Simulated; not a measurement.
# Electronic dielectric constant of β-Ga₂O₃ under a uniform change of volume: three fixed-polarisability rules

Anyone who designs an optical layer or waveguide in β-Ga₂O₃ may need to know how its refractive index responds to pressure or strain. The quickest estimate treats each formula unit as a dipole of fixed polarisability and lets only the number of dipoles per volume change. The question is whether this gives the right change for the monoclinic crystal, and if not, how the polarisability itself must change.

The example expands the cell uniformly, with the atoms kept at their fractional positions. The starting structure was taken from the Crystallography Open Database. The dielectric constants are computed values, each the mean of the three principal values.

| quantity | symbol | value | unit | origin |
| --- | --- | --- | --- | --- |
| volume per formula unit, reference cell | V_1 | 52.21 | Å³ | from the cell |
| electronic dielectric constant there, mean of the principal values (independent particles, no local fields) | ε_1 | 4.139 | – | computed [1] |
| volume per formula unit, scaled cell | V_2 | 55.34 | Å³ | from the cell |
| computed constant at the second volume, used only to infer the change of polarisability | ε_2 | 4.349 | – | computed [1] |
| least direct gap at the first volume | E(g,1) | 2.46 | eV | computed [1] |
| least direct gap at the second volume | E(g,2) | 1.95 | eV | computed [1] |

[1] Computed: unnamed code, DFT, PBE, plane-wave PAW, default files, scalar-relativistic, independent-particle optical response without local fields.

## A student's solution (it contains an error)

"I use the Lorentz-Lorenz rule with fixed polarisability to go from V₁ to V₂. The ratio of densities is

ρ₂/ρ₁ = V₁/V₂ = 52.21/55.34 = 0.9434

The Clausius-Mossotti factor at the first volume is

x₁ = (ε₁ − 1)/(ε₁ + 2) = (4.139 − 1)/(4.139 + 2) = 0.5113

I scale it to the second volume:

x₂ = 0.5113/0.9434 = 0.5420

and solve for the dielectric constant:

ε_LL = (1 + 2x₂)/(1 − x₂) = (1 + 2 × 0.5420)/(1 − 0.5420) = 4.550

The dielectric constant rises when the crystal expands."

*The remaining sections are a tutor's comments.*

## Fewer dipoles in each volume

The error is in the third line. The factor x is proportional to the number of dipoles per volume, so it must be multiplied by the density ratio, not divided by it.

Two checks would have shown this without any reference value. The rule says that the product Vx is constant, yet here both V and x have grown. And with identical dipoles, the denser crystal would respond less strongly than the thinner one, which a fixed polarisability cannot produce.

Comparison with the full calculation would not have exposed the slip. The computed constant also rises on expansion, to 4.349, and the faulty 4.550 lies only about 0.2 above it. That nearness is an accident: the inverted ratio imitates an effect which the model does not contain.

## From one dipole to three rules

In Gaussian units, let each formula unit of volume V have polarisability α and feel a local field E_loc:

P = (α/V) E_loc, with E_loc = E + bP

Describing the solid by one isotropic dipole per formula unit is the first approximation. Eliminating E_loc and using ε − 1 = 4πP/E gives

ε − 1 = 4π(α/V)/(1 − bα/V)

The second approximation is the choice of b. Lorentz's value, b = 4π/3, suits point dipoles in surroundings of cubic symmetry or in random order, and leads to

(ε − 1)/(ε + 2) = 4πα/(3V)

With no local-field correction, b = 0, the Drude form follows:

ε − 1 = 4πα/V

The third approximation is to hold α fixed. Then V(ε − 1)/(ε + 2) is constant in the first case and V(ε − 1) in the second. The Gladstone-Dale rule, that V(n − 1) is constant with n = √ε, is empirical and lies between them. For small ε − 1 all three reduce to the same proportionality to 1/V, and all three make ε fall on expansion and rise under compression.

## The expanded crystal, worked again

The student's values of ρ₂/ρ₁ and x₁ are correct. The scaled factor is

x₂ = x₁ρ₂/ρ₁ = 0.5113 × 0.9434 = 0.4824

and the Lorentz-Lorenz prediction becomes

ε_LL = (1 + 2 × 0.4824)/(1 − 0.4824) = 3.796

The Drude form gives

ε_D = 1 + (ε₁ − 1)ρ₂/ρ₁ = 1 + (4.139 − 1) × 0.9434 = 3.961

and Gladstone-Dale gives

ε_GD = [1 + (√ε₁ − 1)ρ₂/ρ₁]² = [1 + (√4.139 − 1) × 0.9434]² = 3.904

## A polarisability that grows with the cell

The Lorentz-Lorenz relation can also be read backwards, to find the α that each computed ε implies:

α₁ = 3V₁x₁/(4π) = 3 × 52.21 × 0.5113/(4π) = 6.373 Å³

α₂ = [3V₂/(4π)] (ε₂ − 1)/(ε₂ + 2) = [3 × 55.34/(4π)] × (4.349 − 1)/(4.349 + 2) = 6.969 Å³

If α varies as V^Λ, then

Λ = ln(α₂/α₁)/ln(V₂/V₁) = ln(6.969/6.373)/ln(55.34/52.21) = 0.08940/0.05822 = 1.5

Since α/V varies as V^(Λ − 1), Λ = 0 is the fixed dipole and Λ = 1 leaves ε unchanged. Above 1, ε rises on expansion. This exponent is fitted to ε₂, so it describes the calculation and does not predict it.

| quantity | estimate | reference | unit | estimate less reference |
| --- | --- | --- | --- | --- |
| Lorentz-Lorenz, against the calculation at the second volume | 3.796 | 4.349 (a) | – | −0.553 (−12.7 %) |
| Drude form, against the calculation at the second volume | 3.961 | 4.349 (a) | – | −0.39 (−8.9 %) |
| Gladstone-Dale, against the calculation at the second volume | 3.904 | 4.349 (a) | – | −0.445 (−10.2 %) |

(a) Full calculation, as in [1].

## Why all three rules miss the sign

The full calculation raises ε by 0.210, while Lorentz-Lorenz lowers it by 0.343. The choice of local field is not the cause: the three rules differ among themselves by at most 0.165, and each has the wrong direction.

What they lack is the softening of the electrons as the bonds stretch. The least direct gap falls by 0.51 eV on expansion. To see what this does, treat the electrons as oscillators of one average energy E_P. The polarisability of an oscillator varies as 1/E_P², so the Drude form becomes

ε − 1 ∝ 1/(V E_P²)

The volume grows by about 6 % and ε − 1 by about 7 %, so E_P must fall by roughly 6 %. Penn's relation ε − 1 ≈ (ħω_p/E_P)², with ω_p the plasma frequency of the 24 valence electrons per formula unit, puts E_P at about 14 eV. A fall of half an electronvolt is then roughly 4 %, which has the right sign but covers only part of the fall required; the average would have to drop by more than the least gap does. This is an argument, not a proof, because E_P is an average inferred from ε and not a transition energy taken from the calculation.

The reference has its own bias. Semilocal transition energies in wide-gap oxides are too low, typically by roughly 2 eV or more, which makes the same shift too large in proportion and so probably exaggerates Λ. To reverse the sign, however, the relative fall of E_P would have to be halved, and a constant correction of this size to the average energy would not do that. The rise of ε is therefore more trustworthy in sign than in amount.

The value of Λ also depends on its definition. The calculation omits local fields, so the α obtained with Lorentz's b is an effective quantity; with b = 0 the exponent would be about 2. The dividing value Λ = 1 is the same for both. A real crystal under pressure would also change its shape and internal positions, which uniform scaling leaves out.

## Rule of thumb

When a change of density stretches or shortens the bonds of a crystal, a fixed-polarisability rule supplies only the dilution part of the change in ε. Compare the growth of α with that of V before trusting even the sign. For β-Ga₂O₃ the calculation has α growing faster than V, so ε falls under compression, contrary to all three rules.

This rests on one compound and one expansion of about 6 %. It does not count against the rules where density changes because there are more or fewer nearly unaltered units, as in a gas.

Measured cost of this study's runs, whether or not they are used above (SCF and optical response, PBE, Ga2O3, 10 atoms, k-mesh 8×8×4, cutoff 420 eV, dense mesh 8×8×4): 2 runs, 99 s to 1.8 min each, on 4 threads of Arm Neoverse V2, shared host.
